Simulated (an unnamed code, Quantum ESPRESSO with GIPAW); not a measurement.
**CsBe2BO3F2: from the crystal structure to its NMR spectrum**

What would the 11B NMR spectrum of CsBe2BO3F2 look like, and which site gives which line?

Calculated with Quantum ESPRESSO with GIPAW 8.0dev (patched build); DFT, PBEsol, plane-wave PAW (pslibrary 1.0.0 recipes), scalar-relativistic, GIPAW; a patched development version of the program.

**1. Set-up**

The structure is trigonal, space group R32 (No. 155). Conventional cell: a = 4.458 Å, b = 4.458 Å, c = 21.310 Å, α = 90.00°, β = 90.00°, γ = 120.00°. Cs has 6 F at 2.96 Å and 6 O at 3.87 Å nearest. F has 1 Be at 1.54 Å and 3 Cs at 2.96 Å nearest. Nearest to O lie 2 B at 1.38 to 3.08 Å and 6 Be at 1.64 to 3.87 Å and 2 Cs at 3.87 Å. Nearest to B lie 3 O at 1.38 Å. Nearest to Be lie 1 F at 1.54 Å and 3 O at 1.64 Å. Farther neighbours and most contacts between anions are not listed.

The cell is an entry of the Crystallography Open Database; it need not be the form that is stable at ambient conditions.

This structure had its atoms relaxed beforehand (DFT, PBEsol, plane-wave PAW (pslibrary 1.0.0 recipes), Quantum ESPRESSO with GIPAW), starting from the database entry, since shieldings follow bond lengths closely.

**2. The SCF step**

First the ground state. The response equations take the occupied wavefunctions as exact, so conv_thr is set much tighter than for an energy. No empty states are asked for: the response is solved without them. The mesh has a spacing of 0.42 Å⁻¹ at most. The PAW files were made with ld1.x from the pslibrary 1.0.0 recipes, with GIPAW reconstruction switched on (the recipe of F and Cs slightly mended, as the packaged one fails to give a sound file).

Contents of scf.in:

```
&control
  calculation = 'scf'
  prefix = 'x'
  outdir = './tmp/'
  pseudo_dir = './'
/
&system
  ibrav = 0
  nat = 9
  ntyp = 5
  ecutwfc = 55
  ecutrho = 330
  nbnd = 24
/
&electrons
  conv_thr = 1.0d-10
  mixing_beta = 0.7
  electron_maxstep = 100
/
ATOMIC_SPECIES
  Cs 132.905 Cs.pbesol-spnd-kjpaw_psl.1.0.0-gipaw.UPF
  F 18.998 F.pbesol-n-kjpaw_psl.1.0.0-gipaw.UPF
  O 15.999 O.pbesol-n-kjpaw_psl.1.0.0-gipaw.UPF
  B 10.810 B.pbesol-n-kjpaw_psl.1.0.0-gipaw.UPF
  Be 9.012 Be.pbesol-n-kjpaw_psl.1.0.0-gipaw.UPF
CELL_PARAMETERS angstrom
  2.22875000 1.28676941 7.10333333
  -2.22875000 1.28676941 7.10333333
  0.00000000 -2.57353882 7.10333333
ATOMIC_POSITIONS crystal
  Cs -0.00000000 0.00000000 -0.00000000
  F 0.73513798 0.73513798 0.73513798
  F 0.26486202 0.26486202 0.26486202
  O 0.50000000 0.80936532 0.19063468
  O 0.80936532 0.19063468 0.50000000
  O 0.19063468 0.50000000 0.80936532
  B 0.50000000 0.50000000 0.50000000
  Be 0.80727338 0.80727338 0.80727338
  Be 0.19272662 0.19272662 0.19272662
K_POINTS automatic
  4 4 4 0 0 0
```

Launch:

```bash
mpirun -np 4 pw.x -nk 4 -in scf.in > scf.out
```

The log of the run:

```text
using ibrav=0 with symmetry is DISCOURAGED, use correct ibrav instead

     bravais-lattice index     =            0
     lattice parameter (alat)  =      14.2772  a.u.
     unit-cell volume          =     824.8446 (a.u.)^3
     number of atoms/cell      =            9
     number of atomic types    =            5
     number of electrons       =        48.00
     number of Kohn-Sham states=           24
     kinetic-energy cutoff     =      55.0000  Ry
     charge density cutoff     =     330.0000  Ry
     scf convergence threshold =      1.0E-10
     mixing beta               =       0.7000
     number of iterations used =            8  plain     mixing
     Exchange-correlation= SLA-PW-PSX-PSC
                           (   1   4  10   8   0   0   0)
[...]
Cs                9.00   132.90500     Cs( 1.00)
     F                 7.00    18.99800     F ( 1.00)
     O                 6.00    15.99900     O ( 1.00)
     B                 3.00    10.81000     B ( 1.00)
     Be                2.00     9.01200     Be( 1.00)

      6 Sym. Ops. (no inversion) found
[...]
number of k points=    13
[...]
Dense  grid:    83489 G-vectors     FFT dimensions: (  90,  90,  90)

     Smooth grid:    45423 G-vectors     FFT dimensions: (  72,  72,  72)

     Check: negative core charge=   -0.000002

     Initial potential from superposition of free atoms

     starting charge      47.9604, renormalised to      48.0000
     Starting wfcs are   37 randomized atomic wfcs

     Self-consistent Calculation

     iteration #  1     ecut=    55.00 Ry     beta= 0.70
     Davidson diagonalization with overlap
     ethr =  1.00E-02,  avg # of iterations =  2.0

     total energy              =    -675.34504689 Ry
     estimated scf accuracy    <       1.29502977 Ry

     iteration #  2     ecut=    55.00 Ry     beta= 0.70
     Davidson diagonalization with overlap
     ethr =  2.70E-03,  avg # of iterations =  5.3

     total energy              =    -675.92856665 Ry
     estimated scf accuracy    <       0.80909285 Ry

     iteration #  3     ecut=    55.00 Ry     beta= 0.70
     Davidson diagonalization with overlap
     ethr =  1.69E-03,  avg # of iterations =  2.0

     total energy              =    -675.99119452 Ry
     estimated scf accuracy    <       0.11416412 Ry

[...]
c_bands: 10 eigenvalues not converged on the other pools
[...]
total energy              =    -676.07675420 Ry
[...]
iteration # 27     ecut=    55.00 Ry     beta= 0.70
     Davidson diagonalization with overlap
     ethr =  3.73E-13,  avg # of iterations =  1.0

     total energy              =    -676.07675420 Ry
     estimated scf accuracy    <          1.4E-10 Ry

     iteration # 28     ecut=    55.00 Ry     beta= 0.70
     Davidson diagonalization with overlap
     ethr =  2.95E-13,  avg # of iterations =  3.8

     End of self-consistent calculation
     [one-electron energies left out]

!    total energy              =    -676.07675420 Ry
     total all-electron energy =    -16525.470802 Ry
     estimated scf accuracy    <          7.0E-12 Ry

     The total energy is the sum of the following terms:
     one-electron contribution =    -137.69724313 Ry
     hartree contribution      =      96.45476446 Ry
     xc contribution           =     -68.76130575 Ry
     ewald contribution        =    -147.39565906 Ry
     one-center paw contrib.   =    -418.67731072 Ry

     convergence has been achieved in  28 iterations
[...]
JOB DONE.
```

It took 2.3 min on 4 MPI ranks of Arm Neoverse V1, shared host; peak memory 0.94 GiB; 9.1 min of CPU time.

It converged in 28 cycles to an estimated accuracy of 7e-12 Ry, on 13 irreducible k-points.

**3. GIPAW: job nmr**

The job finds the current that a weak uniform field induces (applied as a long wave, q_gipaw) and the field that this current makes at each nucleus. On atoms with p or d valence electrons much of the paramagnetic part arises close to the nucleus, where the PAW partial waves rebuild the true states. pawproj makes the reconstruction use the PAW data sets' own projectors.

Contents of nmr.in:

```
&inputgipaw
  job = 'nmr'
  prefix = 'x'
  tmp_dir = './tmp/'
  restart_mode = 'from_scratch'
  verbosity = 'low'
  q_gipaw = 0.01
  spline_ps = .true.
  conv_threshold = 1.0d-11
  use_nmr_macroscopic_shape = .false.
  pawproj(1) = .true.
  pawproj(2) = .true.
  pawproj(3) = .true.
  pawproj(4) = .true.
  pawproj(5) = .true.
/
```

Launch:

```bash
mpirun -np 4 gipaw.x -in nmr.in > nmr.out
```

The log of the run:

```text
[banner, memory and clock lines left out]
[a note of our patched build left out]

     Parallelizing q-star over 1 images

     IMPORTANT: XC functional enforced from input :
     Exchange-correlation= PBESOL
                           (   1   4  10   8   0   0   0)
     Any further DFT definition will be discarded
     Please, verify this is what you really want

     Check: negative core charge=   -0.000002
[...]
projs nearly linearly dependent: l=0  n1,n2= 1, 2  s=  0.99599683
[...]
WARNING: some symmetry operations do not permute x, y and z, so the susceptibility and the shape term are
     wrong: all shieldings move alike (in wurtzite BN nosym gave 13 and 6 ppm more at 3 and 6 points an axis).
     Run pw.x with nosym, and raise the mesh until the susceptibility stays

     alpha_pv=     40.8156 eV

     spline_ps is .false., expect some extrapolation errors

     q-space interpolation up to    66.00 Rydberg

     GIPAW job: nmr
     NMR macroscopic correction: no
[...]
Computing the magnetic susceptibility     isolve=0    ethr=  0.1000E-10
     Starting from scratch
     k-point #    1 of    13      pool #  1    cpu time:       1.5
[...]
End of magnetic susceptibility calculation

     f-sum rule (1st term):
           -45.7511          0.0000          0.0000
            -0.0000        -45.7511         -0.0000
            -0.0000          0.0000        -45.7577

     f-sum rule (2nd term):
            -1.0958         -0.0000          0.0000
             0.0000         -1.0958         -0.0000
            -0.0000         -0.0000         -1.0880

     f-sum rule (should be   -46.8393):
           -46.8469          0.0000          0.0000
            -0.0000        -46.8469         -0.0000
            -0.0000          0.0000        -46.8457

[... susceptibilities left out ...]
     Contributions to the NMR chemical shifts: -------------------------------

     Macroscopic shape contribution in ppm:                    0.00
             0.0000          0.0000          0.0000
             0.0000          0.0000          0.0000
             0.0000          0.0000          0.0000

     Core contribution in ppm:

     Atom  1  Cs  pos: ( -0.000000  0.000000  0.000000)  core sigma:        5983.18
     Atom  2  F   pos: (  0.000000  0.000000  2.073522)  core sigma:         305.83
     Atom  3  F   pos: ( -0.000000  0.000000  0.747067)  core sigma:         305.83
     Atom  4  O   pos: ( -0.091262  0.158070  1.410294)  core sigma:         270.50
     Atom  5  O   pos: (  0.182524  0.000000  1.410294)  core sigma:         270.50
     Atom  6  O   pos: ( -0.091262 -0.158070  1.410294)  core sigma:         270.50
     Atom  7  B   pos: (  0.000000  0.000000  1.410294)  core sigma:         164.77
     Atom  8  Be  pos: (  0.000000 -0.000000  2.276986)  core sigma:         129.56
     Atom  9  Be  pos: (  0.000000 -0.000000  0.543603)  core sigma:         129.56

     Bare contribution in ppm:

     Atom  1  Cs  pos: ( -0.000000  0.000000  0.000000)  bare sigma:          96.31
[...]
Atom  2  F   pos: (  0.000000  0.000000  2.073522)  bare sigma:          82.86
[...]
Atom  3  F   pos: ( -0.000000  0.000000  0.747067)  bare sigma:          82.86
[...]
Atom  4  O   pos: ( -0.091262  0.158070  1.410294)  bare sigma:          49.87
[...]
Atom  5  O   pos: (  0.182524  0.000000  1.410294)  bare sigma:          49.87
[...]
Atom  6  O   pos: ( -0.091262 -0.158070  1.410294)  bare sigma:          49.87
[...]
Atom  7  B   pos: (  0.000000  0.000000  1.410294)  bare sigma:         -57.51
[...]
Atom  8  Be  pos: (  0.000000 -0.000000  2.276986)  bare sigma:         -23.58
[...]
Atom  9  Be  pos: (  0.000000 -0.000000  0.543603)  bare sigma:         -23.58
[...]
Diamagnetic contribution in ppm:

     Atom  1  Cs  pos: ( -0.000000  0.000000  0.000000)  dia sigma:         -22.60
[...]
Atom  2  F   pos: (  0.000000  0.000000  2.073522)  dia sigma:          43.30
[...]
Atom  3  F   pos: ( -0.000000  0.000000  0.747067)  dia sigma:          43.30
[...]
Atom  4  O   pos: ( -0.091262  0.158070  1.410294)  dia sigma:          18.44
[...]
Atom  5  O   pos: (  0.182524  0.000000  1.410294)  dia sigma:          18.44
[...]
Atom  6  O   pos: ( -0.091262 -0.158070  1.410294)  dia sigma:          18.44
[...]
Atom  7  B   pos: (  0.000000  0.000000  1.410294)  dia sigma:           3.25
[...]
Atom  8  Be  pos: (  0.000000 -0.000000  2.276986)  dia sigma:           0.91
[...]
Atom  9  Be  pos: (  0.000000 -0.000000  0.543603)  dia sigma:           0.91
[...]
Paramagnetic contribution in ppm:

     Atom  1  Cs  pos: ( -0.000000  0.000000  0.000000)  para sigma:       -3090.40
[...]
Atom  2  F   pos: (  0.000000  0.000000  2.073522)  para sigma:         124.21
[...]
Atom  3  F   pos: ( -0.000000  0.000000  0.747067)  para sigma:         124.21
[...]
Atom  4  O   pos: ( -0.091262  0.158070  1.410294)  para sigma:          48.17
[...]
Atom  5  O   pos: (  0.182524  0.000000  1.410294)  para sigma:          48.17
[...]
Atom  6  O   pos: ( -0.091262 -0.158070  1.410294)  para sigma:          48.17
[...]
Atom  7  B   pos: (  0.000000  0.000000  1.410294)  para sigma:         -38.51
[...]
Atom  8  Be  pos: (  0.000000 -0.000000  2.276986)  para sigma:          -9.30
[...]
Atom  9  Be  pos: (  0.000000 -0.000000  0.543603)  para sigma:          -9.30
[...]
Paramagnetic US occ-occ contribution in ppm:

     Atom  1  Cs  pos: ( -0.000000  0.000000  0.000000)  para_oo sigma:          -5.92
[...]
Atom  2  F   pos: (  0.000000  0.000000  2.073522)  para_oo sigma:          -0.34
[...]
Atom  3  F   pos: ( -0.000000  0.000000  0.747067)  para_oo sigma:          -0.34
[...]
Atom  4  O   pos: ( -0.091262  0.158070  1.410294)  para_oo sigma:          -1.03
[...]
Atom  5  O   pos: (  0.182524  0.000000  1.410294)  para_oo sigma:          -1.03
[...]
Atom  6  O   pos: ( -0.091262 -0.158070  1.410294)  para_oo sigma:          -1.03
[...]
Atom  7  B   pos: (  0.000000  0.000000  1.410294)  para_oo sigma:          -0.22
[...]
Atom  8  Be  pos: (  0.000000 -0.000000  2.276986)  para_oo sigma:          -0.06
[...]
Atom  9  Be  pos: (  0.000000 -0.000000  0.543603)  para_oo sigma:          -0.06
[...]
Paramagnetic US L_R Q_R contribution in ppm:

     Atom  1  Cs  pos: ( -0.000000  0.000000  0.000000)  para_lq sigma:        2586.51
[...]
Atom  2  F   pos: (  0.000000  0.000000  2.073522)  para_lq sigma:        -300.88
[...]
Atom  3  F   pos: ( -0.000000  0.000000  0.747067)  para_lq sigma:        -300.88
[...]
Atom  4  O   pos: ( -0.091262  0.158070  1.410294)  para_lq sigma:        -202.67
[...]
Atom  5  O   pos: (  0.182524  0.000000  1.410294)  para_lq sigma:        -202.67
[...]
Atom  6  O   pos: ( -0.091262 -0.158070  1.410294)  para_lq sigma:        -202.67
[...]
Atom  7  B   pos: (  0.000000  0.000000  1.410294)  para_lq sigma:          -4.37
[...]
Atom  8  Be  pos: (  0.000000 -0.000000  2.276986)  para_lq sigma:          -3.28
[...]
Atom  9  Be  pos: (  0.000000 -0.000000  0.543603)  para_lq sigma:          -3.28
[...]
Total NMR chemical shifts in ppm: ---------------------------------------
     (adopting the Simpson convention for anisotropy and asymmetry)-----------

     Atom  1  Cs  pos: ( -0.000000  0.000000  0.000000)  Total sigma:        5547.08
          5567.2580          0.0000          0.0000
             0.0000       5567.2580         -0.0000
            -0.0000         -0.0000       5506.7338

     Cs      1    anisotropy:    -60.52    eta:    0.0000
[...]
Atom  2  F   pos: (  0.000000  0.000000  2.073522)  Total sigma:         254.97
           262.1176          0.4764         -0.0000
            -0.4764        262.1176         -0.0000
            -0.0000         -0.0000        240.6819

     F       2    anisotropy:    -21.44    eta:    0.0000
[...]
Atom  3  F   pos: ( -0.000000  0.000000  0.747067)  Total sigma:         254.97
[... its tensor is left out ...]
     Atom  4  O   pos: ( -0.091262  0.158070  1.410294)  Total sigma:         183.28
           123.9402        -41.0889         14.3354
           -41.0889        171.3855          8.2765
             6.2960          3.6350        254.5207

     O       4    anisotropy:   -125.97    eta:    0.7184
[...]
Atom  5  O   pos: (  0.182524  0.000000  1.410294)  Total sigma:         183.28
[... its tensor is left out ...]
     Atom  6  O   pos: ( -0.091262 -0.158070  1.410294)  Total sigma:         183.28
[... its tensor is left out ...]
     Atom  7  B   pos: (  0.000000  0.000000  1.410294)  Total sigma:          67.41
            66.6870         -0.0000         -0.0000
            -0.0000         66.6870         -0.0000
            -0.0000         -0.0000         68.8576

     B       7    anisotropy:      2.17    eta:    0.0000
[...]
Atom  8  Be  pos: (  0.000000 -0.000000  2.276986)  Total sigma:          94.25
            93.3346         -0.9926         -0.0000
             0.9926         93.3346         -0.0000
            -0.0000         -0.0000         96.0785

     Be      8    anisotropy:      2.74    eta:    0.0000
[...]
Atom  9  Be  pos: (  0.000000 -0.000000  0.543603)  Total sigma:          94.25
[... its tensor is left out ...]
```

Run time: 13 min. Hardware: 4 MPI ranks; peak memory 0.81 GiB.

The f-sum rule is met to 0.0076 of 46.8 (0.02 %). Converged shieldings require that this miss be small, but a small miss does not prove them. gipaw.x warns that with these symmetry operations the susceptibility and the shape term are unreliable; the other terms are not touched.

From the symmetric part of each tensor, with principal values σ11 ≤ σ22 ≤ σ33: σ_iso is their mean, the span is σ33 − σ11 and the skew 3(σ_iso − σ22)/span. (gipaw.x prints an anisotropy in another convention.)

```
site  atom no.  atoms in cell  σ_iso (ppm)  span (ppm)   skew
  Cs         1              1         5547          61  -1.00
   F         2              2        255.0        21.4  -1.00
   O         4              3        183.3       156.1  -0.23
   B         7              1         67.4         2.2   1.00
  Be         8              2        94.25        2.74   1.00
```

The macroscopic shape term is switched off. For a spherical sample the valence susceptibility of this run would add about 8 ppm to every site, a rough estimate, since the susceptibility converges slowly and lacks part of the PAW terms, above all in hexagonal and trigonal cells. Differences within the crystal don't depend on it, but shieldings of different compounds can't be compared to better than a few ppm without it.

An axis of order three or more runs through Cs, F, B and Be, so two principal values coincide and the skew is ±1. In this run the largest span is that of O (site symmetry 2), with principal values 99.3, 195.1 and 255.4 ppm. On F the least shielded direction lies along its short bond to Be.

How the isotropic values are made up (ppm). The core part is that of the free atom's core; bare is the current of the smooth valence states; the last two are what the PAW spheres add to the diamagnetic and the paramagnetic current:

```
site    core   bare  reconstruction, dia  reconstruction, para
  Cs  5983.2   96.3                -22.6                -509.8
   F   305.8   82.9                 43.3                -177.0
   O   270.5   49.9                 18.4                -155.5
   B   164.8  -57.5                  3.2                 -43.1
  Be   129.6  -23.6                  0.9                 -12.6
```

(Continued in part 2 of 2.)

[Banner, clock, file and message-heading lines were taken out of the pw.x and gipaw.x logs.]

[Logs are printed without paths, hosts, clocks, repeated set-up lines and the standing remarks that a program may print on its own settings, such as how far it seeks lower states.]

[Hosts, paths, dates, database ids (printed as entryN), source tags and the programs' standing remarks are cut or masked in the printed files.]

[Where no reference line passes its bar on scatter, no shift is given, so a measured shift of this compound may stand uncompared.]
